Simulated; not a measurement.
# Bands by layer and vacuum level of monolayer MgCl2, part 2 of 2

How far below the vacuum do the levels of monolayer MgCl2 lie, and where along the normal do they sit?

DFT, PBEsol, plane-wave PAW, default files, scalar-relativistic.

So far, gap on the k-mesh (eV): step 2 (relaxation) 5.27.

## 3. Layer-resolved bands, DOS and potential (continued)

Regions along c: top from 9.8 to 14.1 Å, middle from 8.2 to 9.4 Å.

States with weight above 0.08 nearest the zero at M of the zone, within the window kept, -2.9 to 8.0 eV (levels that the program groups as degenerate share a row):

```tsv
E (eV)	weight, total	weight, top	weight, middle
-2.86	1.00	0.31	0.16
-1.77	1.00	0.38	0.07
-1.30	1.00	0.34	0.14
-0.91	2.00	0.55	0.53
-0.42	1.00	0.39	0.05
7.04	2.00	0.56	0.45
```

States with weight above 0.08 nearest the zero at Γ of the zone, within the window kept, -2.9 to 8.0 eV (levels that the program groups as degenerate share a row):

```tsv
E (eV)	weight, total	weight, top	weight, middle
-1.78	1.00	0.27	0.30
-1.30	2.00	0.69	0.22
-0.63	1.00	0.28	0.23
-0.08	2.00	0.76	0.14
5.28	1.00	0.30	0.19
6.43	1.00	0.34	0.12
7.88	1.00	0.36	0.05
7.89	1.00	0.22	0.03
```

States with weight above 0.08 nearest the zero at X of the zone, within the window kept, -2.9 to 8.0 eV (levels that the program groups as degenerate share a row):

```tsv
E (eV)	weight, total	weight, top	weight, middle
-2.74	1.00	0.57	0.17
-1.65	1.00	0.23	0.22
-1.14	1.00	0.00	0.10
-0.79	1.00	0.12	0.21
-0.44	1.00	0.32	0.14
0.00	1.00	0.74	0.08
6.87	1.00	0.10	0.24
```

The largest force component on a free atom is 0.017 eV/Å, so the atoms are at rest for these settings too.

## 4. Field of 0.05 V/Å

A field of 0.05 V/Å is put across the sheet, as a gate would, with the atoms held; the dipole correction keeps the images out.

input.yaml reads:

```yaml
crystal:
  lattice:
    - [3.933483, 0.0, 0.0]
    - [0.0, 3.933483, 0.0]
    - [0.0, 0.0, 17.6619429046]
  atoms:
    - { symbol: Cl, position: [0.0, 0.5, 0.5738909483] }
    - { symbol: Mg, position: [0.5, 0.5, 0.5] }
    - { symbol: Cl, position: [0.5, 0.0, 0.4261090517] }
kpoints:
  mp_grid: { grid: [8, 8, 1] }
  band_path:
    path: [[0.5, 0.5, 0.0], [0.0, 0.0, 0.0], [0.5, 0.0, 0.0], [0.5, 0.5, 0.0]]
    npoints: 16
scf:
  occupations: { method: fermi_dirac, width: 0.02 }
  n_extra_bands: 8
hamiltonian:
  xc: pbesol
  pseudopotentials: { kind: paw }
output:
  forces: true
  write_potential: true
  volumetric_format: []
  fatbands: true
efield:
  axis: 3
  dipole_correction: true
  amplitude: 0.05
```

Launch:

```sh
$ dft run input.yaml --threads 4 --pin off --max-ram 11264MiB --backend cpu --events-out ev --progress --plain --runs-dir out
```

Wall time 7.7 s (4 threads of Arm Neoverse V2, shared host); peak memory 0.51 GiB.

This step gave:

| Item | Value |
| --- | --- |
| free energy | -4038.8769 eV |
| Fermi energy | -2.903 eV |
| symmetry operations | 4 |
| gap on the k-mesh | 5.253 eV |
| gap on the path | 5.253 eV |
| least direct gap on the path | 5.332 eV |
| valence top on path | 0 eV |
| dipole of the cell along the normal | 0.014 e*A |

Electronic bands along the path, in eV, zero at the valence-band maximum; v1 is the highest filled band, c1 the lowest empty one:

```tsv
point	v4	v3	v2	v1
M	-1.32	-0.95	-0.91	-0.44
halfway	-1.38	-0.78	-0.62	-0.17
Γ	-1.30	-0.65	-0.12	-0.08
halfway	-1.26	-0.78	-0.34	-0.04
X	-1.18	-0.83	-0.46	0.00
halfway	-1.48	-0.86	-0.69	-0.25
M	-1.32	-0.95	-0.91	-0.44
```

The two runs compared:

```tsv
quantity	this run	base run	difference
gap on the k-mesh (eV)	5.2533	5.2749	-0.0216
```

## 5. Field of 0.1 V/Å

A field of 0.1 V/Å is put across the sheet, as a gate would, with the atoms held; the dipole correction keeps the images out.

input.yaml: that of step 4 with these lines changed.

```diff
@@ -28,2 +28,2 @@
   dipole_correction: true
-  amplitude: 0.05
+  amplitude: 0.1
```

Run time: 7.8 s. Hardware: 4 threads; peak memory 0.51 GiB; 30 s of CPU time.

This step gave:

```
free energy                         : -4038.8780 eV
Fermi energy                        : -2.895 eV
gap on the k-mesh                   : 5.230 eV
gap on the path                     : 5.230 eV
least direct gap on the path        : 5.311 eV
dipole of the cell along the normal : 0.028 e*A
```

The electronic bands at the labelled points (eV, zero at the valence-band maximum; v1 is the highest filled band, c1 the lowest empty one):

```tsv
point	v4	v3	v2	v1
M	-1.34	-0.99	-0.91	-0.46
halfway	-1.40	-0.80	-0.64	-0.18
Γ	-1.30	-0.67	-0.15	-0.08
halfway	-1.30	-0.81	-0.36	-0.04
X	-1.22	-0.87	-0.47	0.00
halfway	-1.51	-0.90	-0.70	-0.26
M	-1.34	-0.99	-0.91	-0.46
```

Side by side:

```tsv
quantity	this run	base run	difference
gap on the k-mesh (eV)	5.2302	5.2749	-0.0448
```

The two runs differ clearly in the gap on the k-mesh: 5.23 eV against 5.27 eV.

## 6. Field of 0.2 V/Å

A field of 0.2 V/Å is put across the sheet, as a gate would, with the atoms held; the dipole correction keeps the images out.

input.yaml: that of step 5 with these lines changed.

```diff
@@ -28,2 +28,2 @@
   dipole_correction: true
-  amplitude: 0.1
+  amplitude: 0.2
```

Wall time 7.9 s (4 threads); peak memory 0.51 GiB.

This step gave:

```
free energy                         : -4038.8821 eV
Fermi energy                        : -2.881 eV
gap on the k-mesh                   : 5.179 eV
gap on the path                     : 5.179 eV
least direct gap on the path        : 5.263 eV
dipole of the cell along the normal : 0.056 e*A
```

Electronic bands along the path, in eV, zero at the valence-band maximum; v1 is the highest filled band, c1 the lowest empty one:

```tsv
point	v4	v3	v2	v1
M	-1.39	-1.08	-0.90	-0.50
halfway	-1.44	-0.86	-0.66	-0.22
Γ	-1.31	-0.71	-0.23	-0.08
halfway	-1.38	-0.88	-0.41	-0.04
X	-1.30	-0.94	-0.50	0.00
halfway	-1.56	-0.98	-0.71	-0.28
M	-1.39	-1.08	-0.90	-0.50
```

The two runs compared:

```tsv
quantity	this run	base run	difference
gap on the k-mesh (eV)	5.1790	5.2749	-0.0959
```

One result that differs is the gap on the k-mesh, 5.18 eV against 5.27 eV.

## 7. Field of 0.3 V/Å

A field of 0.3 V/Å is put across the sheet, as a gate would, with the atoms held; the dipole correction keeps the images out.

input.yaml: that of step 6 with these lines changed.

```diff
@@ -28,2 +28,2 @@
   dipole_correction: true
-  amplitude: 0.2
+  amplitude: 0.3
```

Elapsed: 8 s, on 4 threads; peak memory 0.51 GiB.

Numbers from this step:

```
free energy                         : -4038.8891 eV
Fermi energy                        : -2.870 eV
gap on the k-mesh                   : 5.121 eV
gap on the path                     : 5.121 eV
least direct gap on the path        : 5.209 eV
dipole of the cell along the normal : 0.084 e*A
```

Electronic bands along the path, in eV, zero at the valence-band maximum; v1 is the highest filled band, c1 the lowest empty one:

```tsv
point	v4	v3	v2	v1
M	-1.44	-1.16	-0.90	-0.53
halfway	-1.49	-0.92	-0.68	-0.25
Γ	-1.32	-0.74	-0.31	-0.09
halfway	-1.46	-0.95	-0.45	-0.04
X	-1.39	-1.01	-0.53	0.00
halfway	-1.61	-1.05	-0.72	-0.30
M	-1.44	-1.16	-0.90	-0.53
```

The two runs compared:

```tsv
quantity	this run	base run	difference
gap on the k-mesh (eV)	5.1208	5.2749	-0.154
```

The two runs differ clearly in the gap on the k-mesh: 5.12 eV against 5.27 eV.

## 8. Field of 0.4 V/Å

A field of 0.4 V/Å is put across the sheet, as a gate would, with the atoms held; the dipole correction keeps the images out.

input.yaml: that of step 7 with these lines changed.

```diff
@@ -28,2 +28,2 @@
   dipole_correction: true
-  amplitude: 0.3
+  amplitude: 0.4
```

Run time: 8.2 s. Hardware: 4 threads; peak memory 0.51 GiB; 32 s of CPU time.

Numbers from this step:

| Property | Result |
| --- | --- |
| free energy | -4038.8989 eV |
| Fermi energy | -2.865 eV |
| gap on the k-mesh | 5.054 eV |
| gap on the path | 5.054 eV |
| least direct gap on the path | 5.145 eV |
| dipole of the cell along the normal | 0.112 e*A |

Electronic bands along the path, in eV, zero at the valence-band maximum; v1 is the highest filled band, c1 the lowest empty one:

```tsv
point	v4	v3	v2	v1
M	-1.50	-1.25	-0.90	-0.56
halfway	-1.53	-0.98	-0.70	-0.28
Γ	-1.33	-0.78	-0.38	-0.09
halfway	-1.54	-1.02	-0.49	-0.04
X	-1.47	-1.08	-0.56	0.00
halfway	-1.67	-1.12	-0.73	-0.31
M	-1.50	-1.25	-0.90	-0.56
```

Side by side:

```tsv
quantity	this run	base run	difference
gap on the k-mesh (eV)	5.0542	5.2749	-0.221
```

The two runs differ clearly in the gap on the k-mesh: 5.05 eV against 5.27 eV.

## 9. Outcome

```json
{
 "ionisation potential": "8.05 eV",
 "electron affinity (Kohn–Sham)": "2.77 eV"
}
```

What this shows: The valence top of monolayer MgCl2 lies 8.05 eV below the vacuum and the lowest empty level 2.77 eV. The gap on the path is indirect, from X to Γ. At 21.2 eV the valence spectrum has its highest listed peaks within 10.8 eV at 0.1 eV (Cl 3p), 0.7 eV (Cl 3p), 1.4 eV (Cl 3p) and 2.6 eV (Cl 3p). At 1486.7 eV the valence spectrum has its highest listed peaks within 13 eV at 0.1 eV (Cl 3p), 0.7 eV (Cl 3p), 1.4 eV (Cl 3p) and 12.6 eV (Cl 3s). The shell named is the one with most of the intensity, cross sections included, not always the one with most states there. In the main run, from 1486.7 eV towards hard X-rays the Cl 3s share grows by 27 points, as its cross section falls more slowly with photon energy than those of the shells it gains on. With a field of 0.4 V/Å along the normal, the gap moves from 5.27 to 5.05 eV. The structure comes from a computed Materials Project entry, not from a measurement. The in-plane lattice is the parent's, not this functional's own, and band edges are sensitive to such strain. The affinity uses the Kohn–Sham gap, which is too small, so the true affinity is lower and the true ionisation potential usually higher.

[Logs are printed without paths, hosts, clocks, repeated set-up lines and the standing remarks that a program may print on its own settings, such as how far it seeks lower states.]

[Hosts, paths, dates, database ids (printed as entryN), source tags and the programs' standing remarks are cut or masked in the printed files.]

[Maps of the electrostatic potential energy from the program leave out the sawtooth potential of an applied field or a dipole correction, so their vacuum need not be flat; work functions include it.]
